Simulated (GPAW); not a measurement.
# Dielectric function and optical constants of Te

Aim: the dielectric function of Te, and the optical constants that follow from it. The cell comes from an older database entry, whose edges can differ from later determinations, mostly by under a per cent.

Calculated with GPAW 26.7.0; DFT, PBE, plane-wave PAW (GPAW data sets), scalar-relativistic, RPA, optical limit.

Most raw output is cut from this account.

The database entry behind the starting cell differs from later determinations by our own check (inner coordinate of an old entry), so it need not match the best structure at ambient conditions.

### 1. Set-up

Symmetry: P3_121, No. 152, trigonal system. Conventional cell: a = 4.454 Å, b = 4.454 Å, c = 5.924 Å, α = 90.00°, β = 90.00°, γ = 120.00°. Te has 2 Te at 2.86 Å nearest.

### 2. Ground state

The self-consistent density comes first; it also tells whether there is a gap, which decides the occupations and the need for a Drude term.

This step: DFT, PBE, plane-wave PAW (GPAW data sets), scalar-relativistic, ground state (GPAW 26.7.0).

Contents of gs.py:

```python
from ase import Atoms
from ase.dft.bandgap import bandgap
from gpaw import GPAW, PW, FermiDirac

atoms = Atoms(['Te', 'Te', 'Te'],
              cell=[[4.454000000026, 0.000000000000, 0.000000000000],
                    [-2.227000000013, 3.857277148478, 0.000000000000],
                    [0.000000000000, 0.000000000000, 5.924000000000]],
              scaled_positions=[[0.731000000000, 0.731000000000, 0.000000000000],
                                [0.000000000000, 0.269000000000, 0.666666666667],
                                [0.269000000000, 0.000000000000, 0.333333333333]],
              pbc=[True, True, True])
atoms.calc = GPAW(mode=PW(500), xc='PBE', kpts={'size': (6, 6, 4), 'gamma': True},
                  occupations=FermiDirac(0.05), maxiter=150, txt='gs.txt')
print('energy (eV)', atoms.get_potential_energy())
print('Fermi level (eV)', atoms.calc.get_fermi_level())
print('valence electrons', atoms.calc.get_number_of_electrons())
print('gap (eV)', bandgap(atoms.calc, output=None)[0])
print('direct gap (eV)', bandgap(atoms.calc, direct=True, output=None)[0])
atoms.calc.write('gs.gpw')
```

Started as:

```bash
OMP_NUM_THREADS=1 python gs.py
```

Elapsed: 22 s, on 1 thread of Arm Neoverse V1, shared host; peak memory 0.18 GiB.

This step gave:

| Quantity | Value |
| --- | --- |
| energy | -9.603 eV |
| Fermi energy | 5.834 eV |
| gap on the k-mesh | 0.1696 eV |
| direct gap on the mesh | 0.1696 eV |
| electrons | 18 |

There is a gap, 0.17 eV on this mesh (points off the mesh can give less), so no carriers' term is needed.

### 3. Bands for the response

The response needs many more empty bands than the density does.

This step: DFT, PBE, plane-wave PAW (GPAW data sets), scalar-relativistic, bands at fixed density (GPAW 26.7.0).

Contents of nscf.py:

```python
from ase.dft.bandgap import bandgap
from gpaw import GPAW, FermiDirac

calc = GPAW('gs.gpw').fixed_density(kpts={'size': (12, 12, 7), 'gamma': True}, nbands=63, convergence={'bands': 57},
                                    occupations=FermiDirac(0.001), txt='nscf.txt')
print('gap (eV)', bandgap(calc, output=None)[0])
print('direct gap (eV)', bandgap(calc, direct=True, output=None)[0])
print('top band over the Fermi level (eV)', min(calc.get_eigenvalues(kpt=k)[56] for k in range(len(calc.get_ibz_k_points()))) - calc.get_fermi_level())
calc.write('full.gpw', mode='all')
```

Started as:

```bash
OMP_NUM_THREADS=1 python nscf.py
```

Elapsed: 22 min, on 1 thread; peak memory 1 GiB.

Read-outs, printed or worked out from the files:

```
gap on the k-mesh      : 0.4957 eV
direct gap on the mesh : 0.5027 eV
```

### 4. Dielectric function, RPA

Local fields let the induced charge screen the field inside the cell, which as a rule lowers ε, most along directions where the density is uneven.

This step: DFT, PBE, plane-wave PAW (GPAW data sets), scalar-relativistic, RPA, optical limit (GPAW 26.7.0).

Contents of df.py:

```python
from gpaw.response.df import DielectricFunction

df = DielectricFunction('full.gpw', frequencies={'type': 'nonlinear', 'domega0': 0.03, 'omega2': 8},
                        ecut=80,
                        eta=0.15,
                        nbands=57,
                        txt='df.txt')
for direction in ['x', 'z']:
    df.get_dielectric_function(xc='RPA', direction=direction, filename=f'df_{direction}.csv')
```

Started as:

```bash
OMP_NUM_THREADS=1 python df.py
```

Wall time 2 min (1 thread); peak memory 0.91 GiB.

This step gave:

- electronic dielectric constant ε∞, mean over x, y and z (by symmetry where fewer were run): 43.09

Some rows of df_x.csv (energy; Re and Im without local fields; Re and Im with them):

```text
0.000000, 41.587654, 0.000000, 36.989866, -0.000000
0.555532, 41.131054, 18.729765, 36.369114, 16.792101
1.143969, 37.112829, 25.766305, 32.812339, 21.194870
1.768324, -4.324624, 50.640061, -0.041372, 47.238860
2.431988, -12.952180, 18.404764, -11.880562, 18.406728
3.138794, -7.605912, 6.575252, -7.821528, 6.439553
3.893091, -3.258865, 3.525567, -3.853601, 3.221012
4.699832, -0.707051, 3.188186, -1.307762, 2.535645
5.564682, 1.350598, 3.166409, 0.537084, 2.073538
6.494155, 2.545565, 5.118114, 1.846443, 2.924210
7.495775, -1.540730, 5.939991, 0.511793, 4.580103
8.578281, -2.187545, 3.464717, -1.292976, 3.762408
9.751884, -1.734918, 2.105010, -1.270229, 2.151647
11.028587, -1.115287, 1.346327, -0.853762, 1.324009
12.422601, -0.703634, 1.032104, -0.426810, 0.891980
13.950874, -0.526183, 0.890231, -0.020446, 0.708465
15.633783, -0.313408, 0.472487, 0.014231, 0.794822
17.496047, -0.038489, 0.267888, 0.031883, 0.490540
19.567954, 0.206231, 0.206587, 0.272208, 0.316256
```

Sum at mesh points, not converged in k; values under the direct gap are tails of Lorentzian lines. The Im ε by photon energy; read off at these points:

| photon energy (eV) | E ∥ x | E ∥ z |
| --- | --- | --- |
| 0.00 | 0 | 0 |
| 0.50 | 14.9 | 12.4 |
| 1.00 | 18.6 | 57.0 |
| 1.50 | 41.9 | 70.5 |
| 1.66 | 51.9 | 65.0 |
| 2.00 | 33.8 | 41.7 |
| 2.50 | 17.0 | 20.0 |
| 3.00 | 7.75 | 9.13 |
| 3.50 | 4.73 | 6.19 |
| 4.00 | 2.95 | 4.43 |
| 4.50 | 2.70 | 3.82 |
| 5.00 | 2.20 | 3.43 |
| 5.50 | 2.01 | 3.27 |
| 6.00 | 2.24 | 3.06 |
| 6.50 | 2.94 | 3.27 |
| 7.00 | 4.28 | 3.29 |
| 7.50 | 4.58 | 2.31 |
| 8.00 | 4.33 | 2.47 |
| 8.50 | 3.98 | 2.29 |
| 9.00 | 2.95 | 1.88 |
| 9.50 | 2.53 | 1.56 |
| 10.00 | 2.01 | 1.35 |
| 10.50 | 1.64 | 1.07 |
| 11.00 | 1.34 | 0.972 |
| 11.50 | 1.20 | 0.909 |
| 12.00 | 1.01 | 0.748 |
| 12.50 | 0.882 | 0.623 |
| 13.00 | 0.780 | 0.557 |
| 13.50 | 0.697 | 0.518 |
| 14.00 | 0.703 | 0.530 |
| 14.50 | 0.713 | 0.521 |
| 15.00 | 0.870 | 0.639 |
| 15.50 | 0.826 | 0.785 |
| 16.00 | 0.737 | 0.675 |
| 16.50 | 0.672 | 0.601 |
| 17.00 | 0.571 | 0.473 |
| 17.50 | 0.490 | 0.418 |
| 18.00 | 0.441 | 0.357 |
| 18.50 | 0.376 | 0.309 |
| 19.00 | 0.322 | 0.271 |
| 19.50 | 0.313 | 0.256 |

Sum at mesh points, not converged in k. The reflectivity at normal incidence by photon energy; read off at these points:

| photon energy (eV) | E ∥ x (%) | E ∥ z (%) |
| --- | --- | --- |
| 0.00 | 51.5 | 58.2 |
| 0.50 | 54.3 | 61.0 |
| 1.00 | 52.5 | 65.8 |
| 1.50 | 60.8 | 69.7 |
| 2.00 | 66.9 | 73.4 |
| 2.50 | 67.5 | 75.0 |
| 2.82 | 69.4 | 76.6 |
| 2.94 | 69.8 | 76.3 |
| 3.00 | 69.6 | 76.1 |
| 3.50 | 62.7 | 69.4 |
| 4.00 | 56.6 | 66.0 |
| 4.50 | 40.9 | 57.1 |
| 5.00 | 30.2 | 50.9 |
| 5.50 | 15.9 | 43.2 |
| 6.00 | 13.0 | 40.5 |
| 6.50 | 15.6 | 35.1 |
| 7.00 | 22.5 | 42.4 |
| 7.50 | 27.4 | 41.8 |
| 8.00 | 29.8 | 34.8 |
| 8.50 | 35.7 | 39.8 |
| 9.00 | 36.4 | 40.1 |
| 9.50 | 37.9 | 42.5 |
| 9.62 | 38.8 | 42.3 |
| 10.00 | 37.3 | 41.5 |
| 10.50 | 38.2 | 42.8 |
| 11.00 | 36.5 | 38.6 |
| 11.50 | 33.2 | 36.6 |
| 12.00 | 33.6 | 38.9 |
| 12.50 | 29.9 | 35.7 |
| 13.00 | 27.2 | 29.3 |
| 13.50 | 22.2 | 24.0 |
| 14.00 | 18.3 | 19.2 |
| 14.50 | 13.7 | 14.1 |
| 15.00 | 13.2 | 9.32 |
| 15.50 | 16.7 | 14.3 |
| 16.00 | 17.3 | 16.7 |
| 16.50 | 17.5 | 17.9 |
| 17.00 | 18.8 | 19.2 |
| 17.50 | 18.6 | 17.4 |
| 18.00 | 16.3 | 16.7 |
| 18.50 | 15.2 | 13.6 |
| 19.00 | 12.3 | 11.4 |
| 19.50 | 9.46 | 8.81 |

Sum at mesh points, not converged in k; values under the direct gap are tails of Lorentzian lines. Im ε, E ∥ x against photon energy; read off at these points:

| photon energy (eV) | without local fields | with local fields |
| --- | --- | --- |
| 0.0 | 0 | 0 |
| 1.0 | 22.2 | 18.6 |
| 1.6 | 57.4 | 49.7 |
| 1.7 | 56.1 | 51.1 |
| 2.0 | 34.9 | 33.8 |
| 3.0 | 7.76 | 7.75 |
| 4.0 | 3.32 | 2.95 |
| 5.0 | 2.90 | 2.20 |
| 6.0 | 3.57 | 2.24 |
| 7.0 | 7.13 | 4.28 |
| 8.0 | 4.64 | 4.33 |
| 9.0 | 2.92 | 2.95 |
| 10.0 | 1.96 | 2.01 |
| 11.0 | 1.36 | 1.34 |
| 12.0 | 1.12 | 1.01 |
| 13.0 | 0.951 | 0.780 |
| 14.0 | 0.873 | 0.703 |
| 15.0 | 0.581 | 0.870 |
| 16.0 | 0.427 | 0.737 |
| 17.0 | 0.320 | 0.571 |
| 18.0 | 0.251 | 0.441 |
| 19.0 | 0.204 | 0.322 |

Sum at mesh points, not converged in k; values under the direct gap are tails of Lorentzian lines. Loss function −Im 1/ε at q → 0 against energy loss; read off at these points:

| energy loss (eV) | E ∥ x | E ∥ z |
| --- | --- | --- |
| 0.00 | 0 | 0 |
| 0.50 | 0.00845 | 0.00287 |
| 1.00 | 0.0142 | 0.00972 |
| 1.50 | 0.0162 | 0.0137 |
| 2.00 | 0.0274 | 0.0195 |
| 2.50 | 0.0397 | 0.0258 |
| 3.00 | 0.0523 | 0.0339 |
| 3.50 | 0.0910 | 0.0586 |
| 4.00 | 0.151 | 0.0811 |
| 4.50 | 0.271 | 0.128 |
| 5.00 | 0.409 | 0.171 |
| 5.37 | 0.510 | 0.212 |
| 5.50 | 0.477 | 0.223 |
| 6.00 | 0.355 | 0.251 |
| 6.50 | 0.244 | 0.272 |
| 7.00 | 0.203 | 0.227 |
| 7.50 | 0.216 | 0.295 |
| 8.00 | 0.231 | 0.338 |
| 8.50 | 0.231 | 0.314 |
| 9.00 | 0.285 | 0.359 |
| 9.50 | 0.307 | 0.384 |
| 10.00 | 0.372 | 0.447 |
| 10.50 | 0.424 | 0.519 |
| 11.00 | 0.526 | 0.654 |
| 11.50 | 0.639 | 0.745 |
| 12.00 | 0.742 | 0.837 |
| 12.50 | 0.936 | 1.14 |
| 13.00 | 1.14 | 1.56 |
| 13.50 | 1.40 | 1.87 |
| 14.00 | 1.42 | 1.89 |
| 14.13 | 1.45 | 1.93 |
| 14.50 | 1.36 | 1.80 |
| 15.00 | 1.11 | 1.29 |
| 15.50 | 1.21 | 1.25 |
| 16.00 | 1.36 | 1.48 |
| 16.50 | 1.49 | 1.66 |
| 17.00 | 1.75 | 2.11 |
| 17.50 | 2.03 | 2.31 |
| 18.00 | 2.17 | 2.57 |
| 18.16 | 2.28 | 2.67 |
| 18.50 | 2.37 | 2.45 |
| 18.62 | 2.41 | 2.43 |
| 19.00 | 2.23 | 2.18 |
| 19.50 | 1.83 | 1.72 |

At chosen wavelengths:

| wavelength (nm) | n x | k x | R (%) x | 1/α x | n z | k z | R (%) z | 1/α z |
| --- | --- | --- | --- | --- | --- | --- | --- | --- |
| 1550 | 5.82 | 1.570 | 52.5 | 79 nm | 8.48 | 2.304 | 64.4 | 53 nm |
| 1064 | 6.04 | 1.808 | 54.3 | 47 nm | 7.22 | 3.822 | 64.9 | 22 nm |
| 800 | 6.26 | 3.658 | 62.1 | 17 nm | 6.21 | 5.572 | 70.1 | 11 nm |
| 532 | 2.44 | 4.267 | 67.5 | 9.9 nm | 2.50 | 5.150 | 74.2 | 8.2 nm |
| 450 | 1.61 | 3.720 | 68.8 | 9.6 nm | 1.53 | 4.414 | 76.3 | 8.1 nm |
| 365 | 0.96 | 2.645 | 64.6 | 11 nm | 1.02 | 3.165 | 71.1 | 9.2 nm |
| 308 | 0.75 | 1.930 | 55.8 | 13 nm | 0.85 | 2.552 | 65.6 | 9.6 nm |

Below the direct gap, k and the depth come from the tails of the Lorentzian lines, not from transitions.

Rows near the edge hang on the gap, which this functional as a rule makes too small, and phonon-assisted absorption is left out.

### 5. What came out

* electronic dielectric constant ε∞, mean over x, y and z (by symmetry where fewer were run) (RPA): 43.1

At this level (PBE, RPA) Te has a mean ε∞ = 43.1 and n = 5.82 at 1550 nm (E ∥ x). On the mesh the gap is 0.50 eV and the least direct gap 0.50 eV. Local fields change the static value along x from 41.59 to 36.99 (-11 %). The static values by axis are 36.99 (x), 55.29 (z). Excitons and phonon-assisted transitions are missing; PBE gaps are as a rule too small, which pulls the onset down and ε∞ up. Spin-orbit coupling is left out although heavy atoms are present. The gap is small and seen on the mesh alone; bands may touch between the points, and no carriers' term was added. The sum runs over mesh points 0.15 Å⁻¹ apart with no interpolation, so peaks are partly noise of the mesh; over so small a direct gap single mesh points weigh heavily, so ε∞, n and their changes from run to run can be far off.

[Machine, clock and banner lines and Python warnings are left out of the logs.]

[Logs are printed without paths, hosts, clocks, repeated set-up lines and the standing remarks that a program may print on its own settings, such as how far it seeks lower states.]

[Hosts, paths, dates, database ids (printed as entryN), source tags and the programs' standing remarks are cut or masked in the printed files.]
